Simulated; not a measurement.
**The vacancy V_La in La2O3 (P-3m1) at charge −1**

Aim: the structure, spin and electronic states of V_La in La2O3 (P-3m1) with charge −1. The model is a cell of 90 host atoms with 1 La taken out.

Program: an electronic-structure code. Level of theory: plane-wave PAW DFT, PBEsol; relaxation and single points of a defect supercell at fixed charge in a uniform background. Results are calculated unless marked as measured.

Most raw output is cut from this account.

## Step 1: The starting structure

The cell holds 89 atoms: 35 La and 54 O. Cell: a = 11.719 Å, b = 11.719 Å, c = 12.082 Å, α = 90.0°, β = 90.0°, γ = 120.0°. It derives from La2O3 (space group P-3m1). Nearest the centre at fractional (0.556, 0.444, 0.377): O73 at 2.35 Å, O34 at 2.35 Å, O43 at 2.35 Å, O42 at 2.42 Å, O79 at 2.70 Å, O89 at 2.70 Å, O49 at 2.70 Å, O47 at 3.62 Å. The cell carries charge −1.

Screening for the image-charge correction: ε∞ = (4.91, 4.91, 4.84), ε0 = (26.30, 26.30, 27.07), computed on the host (DFPT, PBEsol).

The cell's shortest repeat is 11.7 Å.

## Step 2: Relaxing the atoms, PBEsol

Random displacements of about 0.05 Å break the site symmetry at the start, so that the relaxation can reach a distorted minimum if there is one. Forces are taken at one point at (¼, ¼, ¼). The cell holds 1 electron more than the neutral one, with a uniform background that keeps it neutral on the whole.

Input file qm1.relax/input.yaml:

```yaml
crystal:
  lattice:
    - [3.90620401, -3.0e-08, 0.0]
    - [-1.95310198, 3.38287192, 0.0]
    - [0.0, 0.0, 6.04102513]
  atoms:
    - { symbol: La, position: [0.66666667, 0.33333333, 0.75461999] }
    - { symbol: La, position: [0.33333333, 0.66666667, 0.24538001] }
    - { symbol: O, position: [0.66666667, 0.33333333, 0.35399673] }
    - { symbol: O, position: [0.33333333, 0.66666667, 0.64600327] }
    - { symbol: O, position: [0.0, 0.0, 0.0] }
  supercell: [3, 3, 2]
  defects: [{ vacancy: 40 }]
total_charge: -1
basis:
  ecutwfc: 420
  xc_grid: 2
hamiltonian:
  xc: pbesol
  pseudopotentials: { kind: paw, paw: { folder: soft_1 }, xc_functional: pbe }
kpoints:
  mp_grid: { grid: [1, 1, 1], shift: [0.25, 0.25, 0.25] }
scf:
  occupations: { method: fixed }
  max_iter: 80
output:
  forces: true
  charged_corrections: { epsilon: [4.91, 4.91, 4.84], static_epsilon: [26.3, 26.3, 27.07] }
relax:
  f_tol: 0.02
  max_steps: 80
  random_displacement: { amplitude: 0.05, seed: 3941 }
checkpoint:
  write: "../qm1.relax.run"
  compress: false
  write_wavefunctions: true
  write_every: 100000
```

The run is started by

```sh
$ dft run input.yaml --threads 32 --pin off --max-ram 56524MiB --backend cuda --events-out ev --progress --plain --runs-dir out --max-vram 78GiB
```

It took 7.7 s on 1 × NVIDIA GB200 with 32 threads of Arm Neoverse V2, shared host; peak memory 1.6 GiB.

The program's message: “Error: did not converge after 80 iterations: dr2 = 1.15e-4 (threshold 1.02e-5), under the density mixer `msr1`, which `scf.mixing.algorithm: auto` chose by the deck's other keys (type `scf.mixing.algo …”

## Step 3: Relaxing the atoms

Run again with a Fermi–Dirac width of 0.01 eV in place of fixed occupations.

qm1.relax_smeared/input.yaml, as its differences from qm1.relax/input.yaml of step 2:

```diff
@@ -23,3 +23,3 @@
 scf:
-  occupations: { method: fixed }
+  occupations: { method: fermi_dirac, width: 0.01 }
   max_iter: 80
@@ -33,3 +33,3 @@
 checkpoint:
-  write: "../qm1.relax.run"
+  write: "../qm1.relax_smeared.run"
   compress: false
```

Elapsed: 12 s, on 1 × NVIDIA GB200 with 32 threads; peak memory 1.7 GiB.

Step by step:

```tsv
step	energy less that of the first step (eV)	largest force component (eV/Å)
1	0.0000	1.7539
2	-2.1049	0.5957
3	-2.5991	0.3362
4	-2.7442	0.1952
5	-2.8089	0.1262
6	-2.8285	0.1196
7	-2.8364	0.0626
8	-2.8395	0.0142
9	-2.8395	0.0144
```

The atoms that moved most (Å, from the sites as typed, ahead of the random displacement, the mean shift of all atoms taken out):

```tsv
atom	dx	dy	dz	length
O42	-0.006	0.007	-0.889	0.889
O89	0.003	0.257	0.161	0.303
O49	-0.222	-0.129	0.156	0.300
O79	0.212	-0.128	0.158	0.294
O74	0.210	-0.124	-0.089	0.260
O44	-0.208	-0.126	-0.084	0.257
O84	0.009	0.237	-0.086	0.253
O73	0.111	0.069	-0.064	0.146
```

The largest force component ends at 0.0144 eV/Å, within the tolerance of 0.02 eV/Å. The energy fell by 2.84 eV, counted from the randomly displaced start.

The atoms nearest to the centre after the run:

```tsv
atom	distance (Å)
O34	2.479
O73	2.492
O43	2.492
O79	2.989
O49	2.999
O89	3.000
O42	3.313
O47	3.599
```

## Step 4: Single point on the relaxed structure

The relaxed structure is kept and the sampling changed to a 2×2×2 shifted mesh. This run also reports how far each state near the gap is spread.

The sampling is now a 2×2×2 shifted mesh.

Input file qm1.point/input.yaml:

```yaml
crystal:
  checkpoint: "../qm1.relax_smeared.run"
  host: checkpoint
total_charge: -1
basis:
  ecutwfc: 420
  xc_grid: 2
hamiltonian:
  xc: pbesol
  pseudopotentials: { kind: paw, paw: { folder: soft_1 }, xc_functional: pbe }
kpoints:
  mp_grid: { grid: [2, 2, 2], shift: [0.5, 0.5, 0.5] }
scf:
  occupations: { method: fermi_dirac, width: 0.01 }
  max_iter: 80
output:
  forces: true
  eigenvalues: true
  charged_corrections:
    epsilon: [4.91, 4.91, 4.84]
    static_epsilon: [26.3, 26.3, 27.07]
    defect_position: [0.555556, 0.444444, 0.37731]
  eigenstates: { localisation: true }
  populations: true
  band_densities: [{ bands: [v1, v1] }, { bands: [c1, c1] }]
  write_density: true
  write_potential: true
  volumetric_format: npy
  elf: true
checkpoint:
  read: "../qm1.relax_smeared.run"
  write: "../qm1.point.run"
  compress: false
  write_wavefunctions: false
  write_every: 100000
```

Wall time 6.5 s (1 × NVIDIA GB200 with 32 threads); peak memory 3.3 GiB.

Under PBEsol at a 2×2×2 shifted mesh the largest force component on this structure is 0.04 eV/Å.

States next to the filling edge at the first k-point, on the run's own zero (eigenstates.tsv). The participation number counts the atoms that a state is spread over, of 89; bands count from 0.

```tsv
spin	band	energy (eV)	occupation	participation	largest share on	share
both	350	9.314	2.00	44.4	O89	0.04
both	351	9.335	2.00	45.4	O79	0.04
both	352	9.357	2.00	44.8	O59	0.06
both	353	9.411	1.58	20.0	O79	0.16
both	354	9.414	1.51	21.8	O89	0.15
both	355	9.438	0.41	34.6	O49	0.08
both	356	13.348	0.00	72.2	La32	0.03
both	357	13.390	0.00	63.2	La71	0.04
both	358	13.427	0.00	69.7	La12	0.03
both	359	13.495	0.00	57.1	La12	0.04
both	360	13.512	0.00	66.2	La22	0.03
```

From the caveats of place-levels on the PBEsol run of this state at a 2×2×2 shifted mesh, each cut to its opening words:

- charge −1: it parts from the run at its places by a charge that spreads by about 4.3 Å along one vector (2.1 Å or more is wide), by its potential at epsilon [4.91, 4.91, [...]
- charge −1: its displacements don't fall off away from the defect: farther atoms stand 0.026 Å off the host's places

## Step 5: What came out

* charge: −1
* total moment: none, the run has no spin polarisation
* energy over the lowest state of this charge, uncorrected: 0.05 eV
* energy gained in the first finished relaxation of this state as set up: 2.84 eV, from the randomly displaced start
* largest displacement from the ideal sites: 0.89 Å
* atoms nearest to the centre: O 2.48, O 2.49, O 2.49, O 2.99, O 3.00, O 3.00 Å
* correction by place-levels, image charge and alignment (PBEsol): 0.47 eV
* states at the filling edge: filled in part

What this shows: At charge −1 the cell relaxes by 2.84 eV from its start (a figure that depends in part on that start) in its first finished relaxation; after the last one (PBEsol) atoms stand up to 0.89 Å from the ideal sites. place-levels (PBEsol) holds charge −1 at 2 μB (lowest) and 0 μB (0.06 eV over the lowest), and puts (0/−1) at 0.09 eV and (−1/−2) at 0.18 eV above the valence top, with a gap of 3.77 eV. Another run of this charge, with another spin or start, lies 0.05 eV lower under PBEsol at a 2×2×2 shifted mesh, a margin that sampling or further relaxation can turn. The energy fell by 2.840 eV from the randomly displaced start; against the sites as typed, O42 ends farthest off, by 0.89 Å, once the mean shift is taken out. Under PBEsol at a 2×2×2 shifted mesh, some levels at the filling edge are filled in part, under a smearing of 0.01 eV. Fixed occupations did not converge here, and a width of 0.01 eV did. What this leaves open: PBEsol makes the gap too small and tends to spread out bound carriers; spin–orbit coupling, which can matter with heavy atoms, is left out.

[Logs are printed without paths, hosts, clocks, repeated set-up lines and the standing remarks that a program may print on its own settings, such as how far it seeks lower states.]

[Hosts, paths, dates, database ids (printed as entryN), source tags and the programs' standing remarks are cut or masked in the printed files.]

[A defect's name tells the site on which it was built; relaxed atoms can leave that site.]

[For some hosts the program warned that the k-mesh of the response run may be too coarse for force constants and the static dielectric constant; such warnings are not shown here.]
